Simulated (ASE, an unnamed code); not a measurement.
# R-3 (COD entry) BaTiB2O6, displaced supercell (120 atoms) in motion

Wanted: a short trajectory of R-3 (COD entry) BaTiB2O6, displaced supercell (120 atoms) with its pair distributions.

Main program and level: unnamed code; Kohn-Sham DFT, PBE, PAW (set soft_2), plane waves.

## 1. Set-up

The cell holds 120 atoms: 12 Ba, 12 Ti, 24 B and 72 O. Cell: a = 10.041 Å, b = 10.085 Å, c = 16.384 Å, α = 90.0°, β = 90.0°, γ = 120.4°. It derives from BaTiB2O6 (R-3, COD entry), repeated 2×2×1. R-3 (COD entry) BaTiB2O6 (cell 5.021, 5.021, 16.38, 90, 90, 120), 2 x 2 x 1 conventional cells, xy shear strain -1 %; every coordinate displaced by a Gaussian of 0.03 Å.

Limits known from the start: The Brillouin zone is sampled at Γ only, in a cell whose shortest periodic width is 9 Å. Spin–orbit coupling is left out, which matters for the levels of the heavy elements.

## 2. Single point at the start

A single point comes first, to see the forces before anything moves.

Contents of input.yaml:

```yaml
crystal:
  lattice:
    - [10.041, -0.0502, 0.0]
    - [-5.06398, 8.72086, 0.0]
    - [0.0, 0.0, 16.3844]
  atoms:
    - { symbol: Ba, position: [0.00411, 0.00367, 0.00144] }
    - { symbol: Ba, position: [0.33419, 0.16491, 0.33238] }
    - { symbol: Ba, position: [0.16901, 0.33208, 0.66661] }
    - { symbol: Ti, position: [0.16744, 0.33338, 0.16435] }
    - { symbol: Ti, position: [0.49998, 0.99746, 0.50254] }
    - { symbol: Ti, position: [0.34007, 0.17142, 0.83231] }
    - { symbol: B, position: [0.99784, 0.9958, 0.23542] }
    - { symbol: B, position: [0.33734, 0.16679, 0.56855] }
    - { symbol: B, position: [0.16942, 0.33115, 0.89988] }
    - { symbol: B, position: [0.9953, 0.99487, 0.76495] }
    - { symbol: B, position: [0.32696, 0.15978, 0.09854] }
    - { symbol: B, position: [0.16639, 0.33794, 0.43198] }
    - { symbol: O, position: [0.06592, 0.16212, 0.23641] }
    - { symbol: O, position: [0.34026, 0.40786, 0.23685] }
    - { symbol: O, position: [0.09618, 0.43652, 0.23574] }
    - { symbol: O, position: [0.39936, 0.32561, 0.56915] }
    - { symbol: O, position: [0.18216, 0.07385, 0.57012] }
    - { symbol: O, position: [0.42501, 0.0962, 0.57066] }
    - { symbol: O, position: [0.22797, 0.48861, 0.90304] }
    - { symbol: O, position: [0.00901, 0.23723, 0.90424] }
    - { symbol: O, position: [0.26794, 0.27963, 0.89957] }
    - { symbol: O, position: [0.43917, 0.34146, 0.7615] }
    - { symbol: O, position: [0.15963, 0.09876, 0.76108] }
    - { symbol: O, position: [0.41443, 0.06504, 0.76191] }
    - { symbol: O, position: [0.27399, 0.01405, 0.09655] }
    - { symbol: O, position: [0.49025, 0.26051, 0.09501] }
    - { symbol: O, position: [0.23671, 0.23158, 0.09729] }
    - { symbol: O, position: [0.10592, 0.18039, 0.43389] }
    - { symbol: O, position: [0.32302, 0.42322, 0.42816] }
    - { symbol: O, position: [0.06756, 0.39361, 0.43021] }
    - { symbol: Ba, position: [0.99678, 0.49759, 0.99875] }
    - { symbol: Ba, position: [0.33271, 0.66734, 0.33205] }
    - { symbol: Ba, position: [0.16519, 0.82663, 0.66881] }
    - { symbol: Ti, position: [0.17049, 0.83447, 0.1652] }
    - { symbol: Ti, position: [0.50017, 0.49997, 0.49894] }
    - { symbol: Ti, position: [0.33641, 0.66715, 0.83012] }
    - { symbol: B, position: [0.9963, 0.50355, 0.22792] }
    - { symbol: B, position: [0.33287, 0.66555, 0.56909] }
    - { symbol: B, position: [0.16508, 0.83425, 0.90286] }
    - { symbol: B, position: [0.99909, 0.50289, 0.7658] }
    - { symbol: B, position: [0.33921, 0.67092, 0.09976] }
    - { symbol: B, position: [0.16532, 0.83023, 0.43599] }
    - { symbol: O, position: [0.06426, 0.66069, 0.23417] }
    - { symbol: O, position: [0.34156, 0.90653, 0.23843] }
    - { symbol: O, position: [0.09452, 0.93845, 0.23713] }
    - { symbol: O, position: [0.39959, 0.81862, 0.56865] }
    - { symbol: O, position: [0.17328, 0.56856, 0.56821] }
    - { symbol: O, position: [0.42901, 0.59792, 0.56819] }
    - { symbol: O, position: [0.22179, 0.9848, 0.90279] }
    - { symbol: O, position: [0.0057, 0.74296, 0.90543] }
    - { symbol: O, position: [0.26096, 0.76773, 0.90299] }
    - { symbol: O, position: [0.43512, 0.84283, 0.76009] }
    - { symbol: O, position: [0.15793, 0.59555, 0.76249] }
    - { symbol: O, position: [0.40837, 0.56035, 0.76403] }
    - { symbol: O, position: [0.2728, 0.51119, 0.09715] }
    - { symbol: O, position: [0.48767, 0.75723, 0.09602] }
    - { symbol: O, position: [0.24234, 0.7321, 0.09544] }
    - { symbol: O, position: [0.10499, 0.67554, 0.43072] }
    - { symbol: O, position: [0.32003, 0.9235, 0.43128] }
    - { symbol: O, position: [0.06893, 0.89271, 0.42547] }
    - { symbol: Ba, position: [0.50199, 0.99898, 0.99863] }
    - { symbol: Ba, position: [0.834, 0.16292, 0.33203] }
    - { symbol: Ba, position: [0.67287, 0.33589, 0.66666] }
    - { symbol: Ti, position: [0.66237, 0.33267, 0.16801] }
    - { symbol: Ti, position: [0.99895, 0.9974, 0.49778] }
    - { symbol: Ti, position: [0.83048, 0.1636, 0.83064] }
    - { symbol: B, position: [0.49497, 0.99932, 0.23654] }
    - { symbol: B, position: [0.83227, 0.16956, 0.56615] }
    - { symbol: B, position: [0.6661, 0.33347, 0.89947] }
    - { symbol: B, position: [0.4999, 0.99751, 0.76685] }
    - { symbol: B, position: [0.8279, 0.16528, 0.10053] }
    - { symbol: B, position: [0.66212, 0.33375, 0.4319] }
    - { symbol: O, position: [0.56204, 0.14923, 0.23522] }
    - { symbol: O, position: [0.84121, 0.40887, 0.23454] }
    - { symbol: O, position: [0.59567, 0.4387, 0.23579] }
    - { symbol: O, position: [0.8918, 0.3227, 0.57109] }
    - { symbol: O, position: [0.67774, 0.07282, 0.5683] }
    - { symbol: O, position: [0.92098, 0.10043, 0.5749] }
    [... 36 atom lines left out ...]
    - { symbol: O, position: [0.77305, 0.50799, 0.09911] }
    - { symbol: O, position: [0.99153, 0.76139, 0.0941] }
    - { symbol: O, position: [0.73441, 0.72891, 0.09596] }
    - { symbol: O, position: [0.59943, 0.67294, 0.4329] }
    - { symbol: O, position: [0.82791, 0.93208, 0.43042] }
    - { symbol: O, position: [0.57205, 0.89533, 0.43159] }
kpoints:
  mp_grid: { grid: [1, 1, 1] }
hamiltonian:
  xc: pbe
scf:
  occupations: { method: fermi_dirac, width: 0.025 }
output:
  forces: true
  stress: true
```

Command:

```console
$ dft run input.yaml --threads 4 --pin off --max-ram 8192MiB --backend cpu --events-out ev --progress --plain --runs-dir out
```

Numbers of over 12 decimals in the logs are rounded to 6 here.

Output:

```text
Engine: dft, aarch64-unknown-linux-gnu
Pseudopotentials: kind: paw
Pseudopotential: Ba, paw, valence charge 10, recommended cutoff 420 eV (normal), Ba.paw
Pseudopotential: Ti, paw, valence charge 12, recommended cutoff 420 eV (normal), Ti.paw
Pseudopotential: B, paw, valence charge 3, recommended cutoff 420 eV (normal), B.paw
Pseudopotential: O, paw, valence charge 6, recommended cutoff 420 eV (normal), O.paw
Functional definition: PBE
  parameter kappa = 0.804
  parameter beta = 0.066725
  exchange = pbe_x(kappa = kappa, mu = beta*pi^2/3)
  correlation = pbe_c(beta = beta)
Crystal: 120 atoms, lattice volume = 1430.554 Å³
Basis set: ecut = 420 eV, 27917 PW (Γ), exchange–correlation on 144×144×240 points (8 copies of the dense FFT grid, shifted against one another)
Bands: 504, of which v1, the nominal top of the filled ones, is band 384 counted from 1 (383 counted from 0)
Symmetry: 1 space group operations
Space group: P1 (ITA 1), of the structure as read, at distance tolerance 1.1e-4 Å
k-points: 1
Non-local potential: Ba, projectors of the file, l = 0: 3, l = 1: 2, l = 2: 2, l = 3: 2
Non-local potential: Ti, projectors of the file, l = 0: 3, l = 1: 2, l = 2: 3, l = 3: 1
Non-local potential: B, projectors of the file, l = 0: 2, l = 1: 2, l = 2: 1
Non-local potential: O, projectors of the file, l = 0: 2, l = 1: 2, l = 2: 1
PAW form: soft (Blöchl's): semilocal exchange-correlation on the pseudo side does not see the compensation charge
PAW one-centre angular grid: Ba, 194 points (default); XC on 64 Gauss nodes
PAW one-centre angular grid: Ti, 590 points (default); XC on 64 Gauss nodes
PAW one-centre angular grid: B, 110 points (default); XC on 64 Gauss nodes
PAW one-centre angular grid: O, 110 points (default); XC on 64 Gauss nodes
Initial density: superposition of atomic densities (neutral atoms: chi_scale 0, normalization atom), corrected by the library's trained network
Initial wavefunctions: pseudopotential atomic-orbital guess
Functional: x = pbe(κ = 0.804, μ = 0.219515), c = pbe(β = 0.066725)
SCF iter   1: F=—  HF=-146140.653869 eV  |F-HF|=—  |Δ(HF+E_count)|=         —  Δρ=3.44e-3  dr2=1.74e-1  ethr=1.77e-3  ⟨swp⟩=6.0  Hψ=2168  notcnv=0  defer=73
preconditioner: auto → Resta (q_TF=auto, 2.460 Å⁻¹)  ε∞=4.5  [insulator: Δε(μ)=2.364 eV  Ē_g=13.544 eV  σ=0.025 eV  W_gap=1.00  n_scr=368 (ndim 8)  ℏωp=25.5 eV  f_vac=0.035  D(μ)=0.00/eV (n_scr^D=0)  ε∞_Penn≈4.5]
SCF iter   2: F=—  HF=-146140.643056 eV  |F-HF|=—  |Δ(HF+E_count)|=   1.08e-2  Δρ=1.80e-3  dr2=2.41e-2  ethr=2.27e-5  ⟨swp⟩=3.0  Hψ=812  notcnv=0  defer=112
SCF iter   3: F=—  HF=-146140.645964 eV  |F-HF|=—  |Δ(HF+E_count)|=   2.91e-3  Δρ=8.37e-4  dr2=4.95e-3  ethr=3.14e-6  ⟨swp⟩=2.0  Hψ=784  notcnv=0  defer=53
automatic band count: iteration 3 solves 445 bands in place of 504: the levels show a gap, and the empty bands left out lie too high to hold charge; the band table lists the bands solved (type scf.n_extra_bands for more)
SCF iter   4: F=—  HF=-146140.650938 eV  |F-HF|=—  |Δ(HF+E_count)|=   4.97e-3  Δρ=2.49e-4  dr2=7.78e-4  ethr=6.44e-7  ⟨swp⟩=2.0  Hψ=603  notcnv=0  defer=53
SCF iter   5: F=—  HF=-146140.651120 eV  |F-HF|=—  |Δ(HF+E_count)|=   1.82e-4  Δρ=7.31e-5  dr2=9.18e-5  ethr=1.01e-7  ⟨swp⟩=2.0  Hψ=776  notcnv=0  defer=53
SCF iter   6: F=—  HF=-146140.650558 eV  |F-HF|=—  |Δ(HF+E_count)|=   5.62e-4  Δρ=3.93e-5  dr2=2.79e-5  ethr=1.20e-8  ⟨swp⟩=2.0  Hψ=776  notcnv=0  defer=53
SCF iter   7: F=—  HF=-146140.650557 eV  |F-HF|=—  |Δ(HF+E_count)|=   1.51e-6  Δρ=1.49e-5  dr2=3.84e-6  ethr=3.63e-9  ⟨swp⟩=2.0  Hψ=776  notcnv=0  defer=53
SCF iter   8: F=—  HF=-146140.650558 eV  |F-HF|=—  |Δ(HF+E_count)|=   5.56e-7  Δρ=6.17e-6  dr2=5.88e-7  ethr=5.00e-10  ⟨swp⟩=2.0  Hψ=776  notcnv=0  defer=53
SCF iter   9: F=—  HF=-146140.650558 eV  |F-HF|=—  |Δ(HF+E_count)|=   2.15e-7  Δρ=2.61e-6  dr2=1.03e-7  ethr=1.30e-11  ⟨swp⟩=5.0  Hψ=1602  notcnv=0
SCF iter  10: F=-146140.650558 eV  HF=-146140.650558 eV  |F-HF|=1.02e-8  |Δ(HF+E_count)|=   4.36e-8  Δρ=1.43e-6  dr2=2.92e-8  ethr=1.30e-11  ⟨swp⟩=4.0  Hψ=1252  notcnv=0
SCF 1 converged in 10 iterations: F = -146140.650558 eV  dr2 = 2.92e-8
  greatest PAW one-centre occupation: 0.999 electrons in one spin orbital (limit 2), on the Ti atom at site 94 (counted from 0), in its partial waves of l = 0
SCF converged after 10 iterations
Free energy (F): -146140.650558 eV
Harris-Foulkes:  -146140.650558 eV  (|F-HF|=1.02e-8)
Internal energy: -146140.650558 eV  (E = F + TS)
E sigma→0 (E₀):  -146140.650558 eV
Fermi energy:    8.175345 eV
--- Per-component energies (eV) ---
  E_band       = -3839.267354
  E_kinetic    = 19247.856373
  E_local      = -48684.440388  (includes V_loc(G=0)·N_el)
  E_nonlocal   = 4461.213108
  E_hartree    = 18540.209063
  E_xc         = -9310.958041
  E_vxc        = -10836.133789  (∫ρ·V_xc dr)
  E_paw        = -88556.719733  (= ΣΔE_a)
  E_vpaw       = -5108.368019  (= ΣTr[D̂ρ^β])
  E_aug_tail   = 0.183491  (compensation charges beyond the density's cutoff)
  E_ewald      = -41837.994430
  E_smearing   = -0.000000  (= −TS)
  E_closure    = 0.000000  (closes the sum)
  Σ components = -146140.650558   (vs F -146140.650558, Δ=0.00e0)
--- Forces (eV/Å), atoms counted from 1 ---
  atom   1  Ba    -0.48020952    -0.05850596    -0.18856544
  atom   2  Ba    -0.27598127     0.03736197     0.17382427
  atom   3  Ba    -0.09983519    -0.45873830    -0.24998001
  atom   4  Ti    -1.48756043    -0.15425992     0.26431096
  atom   5  Ti    -0.43510696     0.93737151    -0.57142450
  atom   6  Ti    -0.63399059    -0.80243455    -0.59799494
  atom   7  B      0.05444525     2.63493407    -0.34489095
  atom   8  B     -0.33754389     0.24082480    -0.28968859
  atom   9  B     -2.12662133     0.83731187    -0.07565074
  atom  10  B      2.62554957     2.31303969     0.16258572
  atom  11  B      0.04834411     4.71639736     0.08679755
  atom  12  B      0.29749844    -1.11649493     0.34785305
  atom  13  O      0.13473108    -2.58631406     0.66605824
  atom  14  O      0.83031032    -0.04339683     0.73313306
[...]
atom 119  O     -2.44135568    -1.41821304    -1.03157526
  atom 120  O     -0.35968605    -0.09944122    -0.94672081
  max |Σ_I F_I| component: 2.03e-5 eV/Å
--- Stress (GPa, compression-positive) ---
        7.948257       0.969309       0.224426
        0.969273       8.389772      -0.018988
        0.224425      -0.018980       4.762102
  P = ⅓ Tr σ = 7.0334 GPa (70.334 kbar)
```

Elapsed: 20 s, on 4 threads of Arm Neoverse V2, shared host; peak memory 2.3 GiB; 76 s of CPU time.

In the SCF lines HF is the Harris–Foulkes energy and dr2 the Hartree energy of the density residual, in eV; the loop may stop once dr2 is under the threshold and the program's other checks hold. Hψ counts applications of the Hamiltonian.

Read from the output:

| Quantity | Value |
| --- | --- |
| free energy | -146140.6506 eV |
| free energy per atom | -1217.8388 eV/atom |
| SCF cycles | 10 |
| pressure | 7.033 GPa |
| r.m.s. force component | 1.076 eV/Å |
| longest force | 6.018 eV/Å |
| Fermi energy | 8.175 eV |

The r.m.s. force component of 1.1 eV/Å and the pressure of 7.0 GPa set the starting point.

Length of the force by element:

| element | coordination | atoms | mean length of the force (eV/Å) | spread | least | most |
| --- | --- | --- | --- | --- | --- | --- |
| B | all | 24 | 2.48 | 1.24 | 0.506 | 6.02 |
| Ba | all | 12 | 0.345 | 0.156 | 0.102 | 0.578 |
| O | all | 72 | 1.46 | 0.901 | 0.0771 | 3.67 |
| Ti | all | 12 | 1.17 | 0.411 | 0.493 | 1.88 |

[end of part 1 of 3]

[Logs are printed without paths, hosts, clocks, repeated set-up lines and the standing remarks that a program may print on its own settings, such as how far it seeks lower states.]

[Hosts, paths, dates, database ids (printed as entryN), source tags and the programs' standing remarks are cut or masked in the printed files.]
